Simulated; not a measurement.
# P_i (6-fold void) in BP (F-43m), charge +1

Aim: the structure, spin and electronic states of P_i (6-fold void) in BP (F-43m) with charge +1. The model is a cell of 54 host atoms with 1 P put in.

Calculated with an electronic-structure code; plane-wave PAW DFT, r2SCAN; relaxation and single points of a defect supercell at fixed charge in a uniform background.

### Step 1. Starting point

The cell holds 55 atoms: 27 B and 28 P. Cell: a = 9.623 Å, b = 9.623 Å, c = 9.623 Å, α = 60.0°, β = 60.0°, γ = 60.0°. It derives from BP (space group F-43m). Nearest the centre at fractional (0.792, 0.125, 0.292): P55 at 0.00 Å, P38 at 1.88 Å, B3 at 1.88 Å, B45 at 1.88 Å, P50 at 1.88 Å, P20 at 1.88 Å, B39 at 1.88 Å, P52 at 2.95 Å. The cell carries charge +1.

Coordinates:

```xyz
55
Lattice="0.0000 6.8046 6.8046 6.8046 0.0000 6.8046 6.8046 6.8046 0.0000" Properties=species:S:1:pos:R:3 pbc="T T T"
B     0.0000    0.0000    0.0000
P     3.4023    3.4023    3.4023
B     2.2682    2.2682    0.0000
P     5.6705    5.6705    3.4023
B     4.5364    4.5364    0.0000
P     7.9386    7.9386    3.4023
B     2.2682    0.0000    2.2682
P     5.6705    3.4023    5.6705
B     4.5364    2.2682    2.2682
P     7.9386    5.6705    5.6705
B     6.8046    4.5364    2.2682
P    10.2068    7.9386    5.6705
B     4.5364    0.0000    4.5364
P     7.9386    3.4023    7.9386
B     6.8046    2.2682    4.5364
P    10.2068    5.6705    7.9386
B     9.0727    4.5364    4.5364
P    12.4750    7.9386    7.9386
B     0.0000    2.2682    2.2682
P     3.4023    5.6705    5.6705
B     2.2682    4.5364    2.2682
P     5.6705    7.9386    5.6705
B     4.5364    6.8046    2.2682
P     7.9386   10.2068    5.6705
B     2.2682    2.2682    4.5364
P     5.6705    5.6705    7.9386
B     4.5364    4.5364    4.5364
P     7.9386    7.9386    7.9386
B     6.8046    6.8046    4.5364
P    10.2068   10.2068    7.9386
B     4.5364    2.2682    6.8046
P     7.9386    5.6705   10.2068
B     6.8046    4.5364    6.8046
P    10.2068    7.9386   10.2068
B     9.0727    6.8046    6.8046
P    12.4750   10.2068   10.2068
B     0.0000    4.5364    4.5364
P     3.4023    7.9386    7.9386
B     2.2682    6.8046    4.5364
P     5.6705   10.2068    7.9386
B     4.5364    9.0727    4.5364
P     7.9386   12.4750    7.9386
B     2.2682    4.5364    6.8046
P     5.6705    7.9386   10.2068
B     4.5364    6.8046    6.8046
P     7.9386   10.2068   10.2068
B     6.8046    9.0727    6.8046
P    10.2068   12.4750   10.2068
B     4.5364    4.5364    9.0727
P     7.9386    7.9386   12.4750
B     6.8046    6.8046    9.0727
P    10.2068   10.2068   12.4750
B     9.0727    9.0727    9.0727
P    12.4750   12.4750   12.4750
P     2.8352    7.3716    6.2375
```

Known beforehand: the electronic dielectric constant, 9.31, and the static one, 9.42, computed on the host (DFPT, PBEsol, on the r2SCAN cell), and a cell off the functional's own equilibrium shifts the ionic part.

The cell's shortest repeat is 9.6 Å.

The total moment is held at 2 μB.

### Step 2. Relaxing the atoms, r2SCAN

Random displacements of about 0.05 Å break the site symmetry at the start, so that the relaxation can reach a distorted minimum if there is one. Forces are taken on a 2×2×2 shifted mesh. The cell holds 1 electron fewer than the neutral one, with a uniform background that keeps it neutral on the whole. The moment is locked at 2 μB to get this spin state; other moments, where tried, are runs of their own.

Contents of qp1_M2.relax/input.yaml:

```yaml
crystal:
  lattice:
    - [0.0, 2.26818541, 2.26818541]
    - [2.26818541, 0.0, 2.26818541]
    - [2.26818541, 2.26818541, 0.0]
  atoms:
    - { symbol: B, position: [0.0, 0.0, 0.0] }
    - { symbol: P, position: [0.75, 0.75, 0.75] }
  supercell: [3, 3, 3]
  defects:
    - { interstitial: { symbol: P, position: [0.791667, 0.125, 0.291667] } }
total_charge: 1
basis:
  ecutwfc: 500
  xc_grid: 2
hamiltonian:
  xc: r2scan
  pseudopotentials: { kind: paw, paw: { folder: soft_1 } }
kpoints:
  mp_grid: { grid: [2, 2, 2], shift: [0.5, 0.5, 0.5] }
magnetization:
  spin_polarized: true
  initial_magnetization: 2
  spin_locking: { lock_magnetization: hard }
scf:
  occupations: { method: fixed }
  max_iter: 100
output:
  forces: true
  charged_corrections: { epsilon: 9.31, static_epsilon: 9.42 }
relax:
  f_tol: 0.02
  max_steps: 80
  random_displacement: { amplitude: 0.05, seed: 9554 }
checkpoint:
  write: "../qp1_M2.relax.run"
  compress: false
  write_wavefunctions: true
  write_every: 100000
```

Run with:

```
$ dft run input.yaml --threads 4 --pin off --max-ram 7536MiB --backend cpu --events-out ev --progress --plain --runs-dir out
```

Numbers of over 12 decimals in the logs are rounded to 6 here.

Output:

```text
[... repeated set-up lines and file paths are left out, and long positions are rounded to six places ...]
Warning: This run holds its total moment fixed (magnetization.spin_locking.lock_magnetization: hard) and mixes its density by anderson or broyden (scf.mixing.algorithm, typed or taken by auto). [...]
Engine: dft, x86_64-unknown-linux-gnu
Pseudopotentials: kind: paw
Pseudopotential: B, paw, valence charge 3, recommended cutoff 500 eV (meta_gga), soft_1/B.paw
Pseudopotential: P, paw, valence charge 5, recommended cutoff 500 eV (meta_gga), soft_1/P.paw
Functional definition: r2SCAN
  parameter k0 = 0.174
  parameter k1 = 0.065
  parameter a1 = 4.9479
  exchange = r2scan_x(k0 = k0, k1 = k1, a1 = a1)
  correlation = r2scan_c
Crystal: 55 atoms, lattice volume = 630.129 Å³
Basis set: ecut = 500 eV, 16049 PW (Γ), exchange–correlation on 144×144×144 points (8 copies of the dense FFT grid, shifted against one another)
Bands: 166, of which v1, the nominal top of the filled ones, is band 110 counted from 1 (109 counted from 0)
Symmetry: 1 space group operations
k-points: 4 of 8 (time reversal used)
Non-local potential: B, projectors of the file, l = 0: 2, l = 1: 2, l = 2: 1
Non-local potential: P, projectors of the file, l = 0: 2, l = 1: 2, l = 2: 1
PAW form: soft (Blöchl's): semilocal exchange-correlation on the pseudo side does not see the compensation charge
PAW frozen core: B, regenerated for the run's functional (the file was generated under x = pbe(κ = 0.804, μ = 0.219515), c = pbe(β = 0.066725))
PAW frozen core: P, regenerated for the run's functional (the file was generated under x = pbe(κ = 0.804, μ = 0.219515), c = pbe(β = 0.066725))
PAW one-centre angular grid: B, 302 points (default); XC on 223 of its mesh's 2233 points in the sphere
PAW one-centre angular grid: P, 302 points (default); XC on 160 Gauss nodes
Initial density: superposition of atomic densities (chi_scale 0.1, normalization cell)
Starting moments: Σ|m| = 2 μB on 55 of 55 sites
Initial wavefunctions: pseudopotential atomic-orbital guess
Functional: x = r2scan, c = r2scan; τ floored in thin density (d = 2e-4 eV/Å³)
SCF iter   1: F=—  HF=-25515.069302 eV  |F-HF|=—  |Δ(HF+E_count)|=         —  Δρ=4.30e-2 (↑4.28e-2 ↓4.30e-2)  dr2=5.05e1  dr2_τ=1.49e0  dr2_m=7.82e-2  M=2.000 μB ∫|m|=2.000 μB  β_m=1.20  ethr=3.10e-3  ⟨swp⟩=7.0  Hψ=5174  notcnv=0  defer=420
preconditioner: auto → Resta (q_TF=auto, 2.289 Å⁻¹)  ε∞=4.5  [insulator: Δε(μ)=0.242 eV  Ē_g=11.786 eV  n_scr=136 (ndim 8)  ℏωp=21.9 eV  f_vac=0.000  ε∞_Penn≈4.5]
spin=Collinear: Resta preconditioning applied to the charge; magnetization (m = ρ↑ − ρ↓) channel mixes plain (no charge-response kernel on spin).
SCF iter   2: F=—  HF=-25508.313891 eV  |F-HF|=—  |Δ(HF+E_count)|=    6.76e0  Δρ=2.96e-2 (↑2.95e-2 ↓2.96e-2)  dr2=2.28e1  dr2_τ=4.89e-2  dr2_m=1.97e-3  M=2.000 μB ∫|m|=2.038 μB  β_m=1.20  ethr=3.10e-3  ⟨swp⟩=2.6  Hψ=2118  notcnv=0  defer=429  κ⁻¹=1.0e0(r=1)
SCF iter   3: F=—  HF=-25504.840378 eV  |F-HF|=—  |Δ(HF+E_count)|=    3.47e0  Δρ=1.05e-2 (↑1.04e-2 ↓1.05e-2)  dr2=2.56e0  dr2_τ=1.05e-2  dr2_m=2.88e-3  M=2.000 μB ∫|m|=2.095 μB  β_m=1.20  ethr=3.10e-3  ⟨swp⟩=3.2  Hψ=1865  notcnv=0  defer=427  κ⁻¹=6.6e-2(r=2)
SCF iter   4: F=—  HF=-25504.739126 eV  |F-HF|=—  |Δ(HF+E_count)|=   1.01e-1  Δρ=5.25e-3 (↑5.25e-3 ↓5.19e-3)  dr2=7.16e-1  dr2_τ=2.17e-3  dr2_m=3.15e-4  M=2.000 μB ∫|m|=2.075 μB  β_m=1.20  ethr=1.16e-3  ⟨swp⟩=3.2  Hψ=1805  notcnv=0  defer=431  κ⁻¹=7.5e-3(r=3)
SCF iter   5: F=—  HF=-25504.705485 eV  |F-HF|=—  |Δ(HF+E_count)|=   3.36e-2  Δρ=1.09e-3 (↑1.06e-3 ↓1.09e-3)  dr2=2.55e-2  dr2_τ=4.09e-4  dr2_m=8.15e-4  M=2.000 μB ∫|m|=2.047 μB  β_m=1.20  ethr=3.26e-4  ⟨swp⟩=3.6  Hψ=2034  notcnv=0  defer=432  κ⁻¹=3.1e-4(r=4)
SCF iter   6: F=—  HF=-25504.712556 eV  |F-HF|=—  |Δ(HF+E_count)|=   7.07e-3  Δρ=7.27e-4 (↑7.11e-4 ↓7.27e-4)  dr2=8.31e-3  dr2_τ=1.54e-4  dr2_m=5.80e-5  M=2.000 μB ∫|m|=2.062 μB  β_m=1.20  ethr=1.16e-5  ⟨swp⟩=3.8  Hψ=2079  notcnv=0  defer=432  κ⁻¹=1.8e-4(r=5)
SCF iter   7: F=—  HF=-25504.715261 eV  |F-HF|=—  |Δ(HF+E_count)|=   2.70e-3  Δρ=3.44e-4 (↑3.32e-4 ↓3.44e-4)  dr2=1.36e-3  dr2_τ=3.98e-5  dr2_m=3.87e-5  M=2.000 μB ∫|m|=2.066 μB  β_m=1.20  ethr=3.78e-6  ⟨swp⟩=3.0  Hψ=2035  notcnv=0  defer=432  κ⁻¹=2.9e-5(r=6)
SCF iter   8: F=—  HF=-25504.716115 eV  |F-HF|=—  |Δ(HF+E_count)|=   8.54e-4  Δρ=1.68e-4 (↑1.66e-4 ↓1.68e-4)  dr2=3.70e-4  dr2_τ=7.52e-6  dr2_m=2.46e-6  M=2.000 μB ∫|m|=2.061 μB  β_m=1.20  ethr=6.20e-7  ⟨swp⟩=2.9  Hψ=1940  notcnv=0  defer=432  κ⁻¹=8.4e-6(r=7)
SCF iter   9: F=—  HF=-25504.716366 eV  |F-HF|=—  |Δ(HF+E_count)|=   2.51e-4  Δρ=3.96e-5 (↑3.94e-5 ↓3.96e-5)  dr2=2.55e-5  dr2_τ=2.65e-7  dr2_m=1.01e-6  M=2.000 μB ∫|m|=2.060 μB  β_m=1.20  ethr=1.68e-7  ⟨swp⟩=2.1  Hψ=1856  notcnv=0  defer=432  κ⁻¹=1.0e-6(r=8)
SCF iter  10: F=—  HF=-25504.716378 eV  |F-HF|=—  |Δ(HF+E_count)|=   1.17e-5  Δρ=1.40e-5 (↑1.40e-5 ↓1.32e-5)  dr2=3.05e-6  dr2_τ=1.17e-7  dr2_m=1.57e-7  M=2.000 μB ∫|m|=2.061 μB  β_m=1.20  ethr=4.55e-9  ⟨swp⟩=5.5  Hψ=4173  notcnv=0  κ⁻¹=3.0e-7(r=8)
SCF iter  11: F=-25504.716376 eV  HF=-25504.716377 eV  |F-HF|=7.87e-7  |Δ(HF+E_count)|=   5.16e-7  Δρ=6.95e-6 (↑6.95e-6 ↓6.92e-6)  dr2=8.20e-7  dr2_τ=4.42e-8  dr2_m=8.28e-9  M=2.000 μB ∫|m|=2.061 μB  ethr=1.39e-9  ⟨swp⟩=4.5  Hψ=3286  notcnv=0
SCF 1 converged in 11 iterations: F = -25504.716376 eV  dr2 = 8.20e-7
  greatest PAW one-centre occupation: 0.854 electrons in one spin orbital (limit 2), on the P atom at site 54 (counted from 0), in its partial waves of l = 0
relax step   1: F+E_penalty+E_count = -25504.71637638 eV  Δ(F+E_penalty+E_count) = +0.000e0 eV  max|allowed force component| = 8.941e0 eV/Å  Δτ_max = 0.0000 Å  (11 SCF iters, dr2 threshold 1.00e-5 eV, accepted)
[... the SCF cycles and remarks between the steps are left out from here to the last step ...]
relax step   2: F+E_penalty+E_count = -25508.81620944 eV  Δ(F+E_penalty+E_count) = -4.100e0 eV  max|allowed force component| = 3.595e0 eV/Å  Δτ_max = 0.1605 Å  (8 SCF iters, dr2 threshold 1.00e-4 eV, accepted)
relax step   3: F+E_penalty+E_count = -25510.22836719 eV  Δ(F+E_penalty+E_count) = -1.412e0 eV  max|allowed force component| = 1.610e0 eV/Å  Δτ_max = 0.2000 Å  (13 SCF iters, dr2 threshold 1.00e-4 eV, accepted)
relax step   4: F+E_penalty+E_count = -25510.67217417 eV  Δ(F+E_penalty+E_count) = -4.438e-1 eV  max|allowed force component| = 1.069e0 eV/Å  Δτ_max = 0.2000 Å  (7 SCF iters, dr2 threshold 1.00e-4 eV, accepted)
[...]
relax step  11: F+E_penalty+E_count = -25511.21826207 eV  Δ(F+E_penalty+E_count) = -4.795e-3 eV  max|allowed force component| = 1.419e-1 eV/Å  Δτ_max = 0.0519 Å  (7 SCF iters, dr2 threshold 2.93e-6 eV, accepted)
relax step  12: F+E_penalty+E_count = -25511.22252840 eV  Δ(F+E_penalty+E_count) = -4.266e-3 eV  max|allowed force component| = 7.286e-2 eV/Å  Δτ_max = 0.0237 Å  (7 SCF iters, dr2 threshold 2.03e-6 eV, accepted)
relax step  13: F+E_penalty+E_count = -25511.22293475 eV  Δ(F+E_penalty+E_count) = -4.064e-4 eV  max|allowed force component| = 7.603e-2 eV/Å  Δτ_max = 0.0054 Å  (6 SCF iters, dr2 threshold 1.40e-6 eV, accepted)
relax step  14: F+E_penalty+E_count = -25511.22307591 eV  Δ(F+E_penalty+E_count) = -1.412e-4 eV  max|allowed force component| = 1.396e-2 eV/Å  Δτ_max = 0.0039 Å  (5 SCF iters, dr2 threshold 1.53e-6 eV, accepted)
iter 1 solved again at ethr=1.09e-10 eV; its pass at ethr=3.10e-3 eV (dr2=2.40e-7 eV) is discarded
SCF iter   1: F=—  HF=-25511.223076 eV  |F-HF|=—  |Δ(HF+E_count)|=         —  Δρ=3.71e-6 (↑3.71e-6 ↓3.64e-6)  dr2=2.40e-7  dr2_τ=1.99e-9  dr2_m=5.52e-9  M=2.000 μB ∫|m|=2.142 μB  β_m=1.20  ethr=1.09e-10  ⟨swp⟩=1.0  Hψ=3128  notcnv=0  defer=432
SCF iter   2: F=—  HF=-25511.223076 eV  |F-HF|=—  |Δ(HF+E_count)|=   4.47e-8  Δρ=2.72e-6 (↑2.70e-6 ↓2.72e-6)  dr2=1.25e-7  dr2_τ=3.12e-10  dr2_m=2.46e-10  M=2.000 μB ∫|m|=2.142 μB  β_m=1.20  ethr=1.09e-10  ⟨swp⟩=2.0  Hψ=1257  notcnv=0  defer=432  κ⁻¹=1.0e0(r=1)
SCF iter   3: F=-25511.223076 eV  HF=-25511.223076 eV  |F-HF|=9.88e-9  |Δ(HF+E_count)|=   3.74e-8  Δρ=1.16e-6 (↑1.14e-6 ↓1.16e-6)  dr2=1.92e-8  dr2_τ=2.29e-10  dr2_m=4.54e-10  M=2.000 μB ∫|m|=2.142 μB  ethr=4.55e-11  ⟨swp⟩=4.6  Hψ=3425  notcnv=0
SCF 15 converged in 3 iterations: F = -25511.223076 eV  dr2 = 1.92e-8
relax step  15: F+E_penalty+E_count = -25511.22307598 eV  Δ(F+E_penalty+E_count) = -6.517e-8 eV  max|allowed force component| = 1.369e-2 eV/Å  Δτ_max = 0.0000 Å  (3 SCF iters, accepted)
NSCF: frozen V_eff on 4 k-points
the band table was solved once a step of the walk had ended and its energy, with any forces and stress, was formed, with the checks that follow a solve (8108 applications of the Hamiltonian). They found nothing against the state; [...]
iter 1 solved again at ethr=8.73e-12 eV; its pass at ethr=3.10e-3 eV (dr2=1.92e-8 eV) is discarded
SCF iter   1: F=—  HF=-25511.223076 eV  |F-HF|=—  |Δ(HF+E_count)|=         —  Δρ=1.16e-6 (↑1.14e-6 ↓1.16e-6)  dr2=1.92e-8  dr2_τ=2.29e-10  dr2_m=4.54e-10  M=2.000 μB ∫|m|=2.142 μB  β_m=1.20  ethr=8.73e-12  ⟨swp⟩=1.0  Hψ=3688  notcnv=0
SCF iter   2: F=-25511.223076 eV  HF=-25511.223076 eV  |F-HF|=5.58e-9  |Δ(HF+E_count)|=   5.24e-9  Δρ=8.59e-7 (↑8.48e-7 ↓8.59e-7)  dr2=1.14e-8  dr2_τ=3.28e-11  dr2_m=1.66e-11  M=2.000 μB ∫|m|=2.142 μB  ethr=8.72e-12  ⟨swp⟩=3.0  Hψ=2268  notcnv=0
SCF 16 converged in 2 iterations: F = -25511.223076 eV  dr2 = 1.14e-8
NSCF: frozen V_eff on 4 k-points
the band table was solved once a step of the walk had ended and its energy, with any forces and stress, was formed, with the checks that follow a solve (4867 applications of the Hamiltonian). They found nothing against the state; [...]
SCF converged after 2 iterations
Stability not checked: this state was not tested for a lower state beside it, because the mixer in use, unlike msr1, does not test its closes by its own steps (another_mixer; see scf.mixing.algorithm and scf.lower_state_search)
Magnetization: 2.0000 μB (111.0000 up, 109.0000 down)
Absolute magnetization: 2.1462 μB (∫|ρ↑−ρ↓|, with the PAW one-centre terms)
Spin contamination: 0.0133 ħ² per cell (⟨S²⟩ above its minimum at these occupations)
Per-site moments (μB) at R_I (Å): [(0.00418765, 0.806749), (0.016657, 0.787710), (0.049886, 0.756988), [... 52 left out ...]
Free energy (F): -25511.223076 eV
Harris-Foulkes:  -25511.223076 eV  (|F-HF|=5.58e-9)
Internal energy: -25511.223076 eV  (E = F + TS)
E sigma→0 (E₀):  -25511.223076 eV
Fermi energy:    9.748432 (↑ 9.748432, ↓ 9.238919) eV
--- Per-component energies (eV) ---
  E_band       = 573.085593
  E_kinetic    = 3347.934062
  E_local      = -1660.004388  (includes V_loc(G=0)·N_el)
  E_nonlocal   = 1082.912511
  E_hartree    = 480.561722
  E_xc         = -2810.258984
  E_vxc        = -3011.081834  (∫ρ·V_xc dr)
  E_paw        = -17998.834561  (= ΣΔE_a)
  E_vpaw       = -284.570039  (= ΣTr[D̂ρ^β])
  E_aug_tail   = 0.000007  (compensation charges beyond the density's cutoff)
  E_vtau       = 136.772090  (kinetic-family band-sum trace: ∫τ·v_τ [+ j·A + Jᵃ·Aᵃ] dr)
  E_ewald      = -7950.491922
  E_core_change = -3.041523  (= ΣΔE_core)
  E_smearing   = -0.000000  (= −TS)
  E_closure    = 0.000000  (closes the sum)
  E_deformation_potential = 16.632637  (in the stress; not in F)
  Σ components = -25511.223076   (vs F -25511.223076, Δ=0.00e0)
--- Forces (eV/Å), atoms counted from 1 ---
  atom   1  B     -0.00110309    -0.00089978     0.00020026
  atom   2  P     -0.00022605     0.00360582     0.00449671
  atom   3  B      0.00358623    -0.00242733    -0.00042263
  [... 16 atoms left out ...]
  atom  20  P     -0.00511276     0.00451610    -0.00174382
  [... 1 atom left out ...]
  atom  22  P      0.00535269     0.00009590    -0.00385473
  [... 15 atoms left out ...]
  atom  38  P      0.01213602     0.00581578     0.00905509
  atom  39  B     -0.00046247    -0.00143113    -0.00257062
  [... 1 atom left out ...]
  atom  41  B     -0.00071149    -0.00123185     0.00159813
  [... 3 atoms left out ...]
  atom  45  B      0.00584330     0.00360721     0.00560759
  [... 4 atoms left out ...]
  atom  50  P     -0.00112842     0.00077942    -0.00231500
  [... 1 atom left out ...]
  atom  52  P     -0.00010209     0.00559748    -0.00454674
  [... 2 atoms left out ...]
  atom  55  P     -0.01371206    -0.00466093    -0.01103189
  max |Σ_I F_I| component: 1.82e-3 eV/Å
--- Charged-cell corrections in eV (Makov–Payne, q = +1.000 e, ε = 9.420) ---
  F (periodic)     = -25511.223076  (uncorrected; the corrections below are reported, never added to it)
  E_corr1          = +0.257494  (monopole, q²α_M/2εL)
  F Makov-Payne    = -25510.965582  (F + E_corr1; no measured alignment; for a localised charge, not one spread in a band: unchecked)
  no potential alignment in this run, which stands beside a crystal: run the host's input off dft write-host-input, and read the two finished runs by dft place-levels (neither reads a slab, a wire or a sheet, whose cell leaves a vacuum)
--- Band table (eV; the first three rows and the last of 8) ---
  k-point 0 ↑: bands = ["-7.2407", "-6.1870", "-5.6437", "-5.2966", [... 158 left out ...] "16.4504", "16.5522", "16.7412", "16.8340"]
  k-point 1 ↑: bands = ["-7.0909", "-6.3381", "-5.9293", "-5.5226", [... 158 left out ...] "15.8849", "16.0162", "16.0796", "16.1141"]
  [... further k-points left out ...]
--- Relaxed structure (15 steps of the walk, 15 accepted, 0 SCFs on fresh bases) ---
  F+E_penalty+E_count = -25511.22307598 eV   max|allowed force component| = 1.369e-2 eV/Å
  atoms:
    - { symbol: B, position: [-0.000205, -0.004083, 0.004009] }
    - { symbol: P, position: [0.255336, 0.246861, 0.249491] }
    - { symbol: B, position: [0.003628, -0.036880, 0.350683] }
    [... 16 atoms left out ...]
    - { symbol: P, position: [0.567319, 0.245520, 0.254746] }
    [... 1 atom left out ...]
    - { symbol: P, position: [0.573538, 0.243373, 0.595268] }
    [... 15 atoms left out ...]
    - { symbol: P, position: [0.948955, 0.350259, 0.184573] }
    - { symbol: B, position: [0.661721, -0.006790, 0.337758] }
    [... 1 atom left out ...]
    - { symbol: B, position: [0.662490, -0.006382, 0.672462] }
    [... 3 atoms left out ...]
    - { symbol: B, position: [0.629646, 0.327172, 0.355354] }
    [... 4 atoms left out ...]
    - { symbol: P, position: [0.915281, 0.901358, 0.253868] }
    [... 1 atom left out ...]
    - { symbol: P, position: [0.913110, 0.908095, 0.591978] }
    [... 2 atoms left out ...]
    - { symbol: P, position: [0.847531, 0.173653, 0.287682] }
```

Wall time 5.7 min (4 threads of Intel Xeon 6975P-C (Granite Rapids), shared host); peak memory 3.6 GiB.

The steps of the relaxation:

```csv
step,energy less that of the first step (eV),largest force component (eV/Å)
1,0.0000,8.9414
2,-4.0998,3.5950
3,-5.5120,1.6099
4,-5.9558,1.0689
5,-6.1032,1.1347
6,-6.2404,0.5300
7,-6.2650,0.1844
8,-6.3133,0.5446
9,-6.3747,0.5352
10,-6.4971,0.1702
11,-6.5019,0.1419
12,-6.5062,0.0729
13,-6.5066,0.0760
14,-6.5067,0.0140
15,-6.5067,0.0137
```

The atoms that moved most (Å, from the sites as typed, ahead of the random displacement, the mean shift of all atoms taken out):

```csv
atom,dx,dy,dz,length
P38,0.238,-0.232,0.904,0.963
P55,0.305,0.346,0.713,0.850
B45,0.109,-0.109,-0.292,0.330
B3,-0.131,0.136,-0.224,0.293
B7,-0.126,-0.114,0.231,0.286
B9,0.105,0.127,0.158,0.228
P20,0.003,-0.083,-0.137,0.161
P50,-0.076,0.010,-0.111,0.135
```

The largest force component ends at 0.0137 eV/Å, within the tolerance of 0.02 eV/Å. The energy fell by 6.51 eV, counted from the randomly displaced start.

Neighbours of P55 at the end:

```csv
atom,distance (Å)
B3,1.835
B45,1.871
P38,1.957
P50,2.516
P20,2.573
B7,2.754
B39,2.802
P52,2.873
P22,2.928
```

Among the bonds that opened: P38–B45 1.96 to 2.73 Å; P38–B3 1.96 to 3.10 Å.

(Continued in part 2 of 2.)

[Logs are printed without paths, hosts, clocks, repeated set-up lines and the standing remarks that a program may print on its own settings, such as how far it seeks lower states.]

[Hosts, paths, dates, database ids (printed as entryN), source tags and the programs' standing remarks are cut or masked in the printed files.]

[A defect's name tells the site on which it was built; relaxed atoms can leave that site.]

[For some hosts the program warned that the k-mesh of the response run may be too coarse for force constants and the static dielectric constant; such warnings are not shown here.]
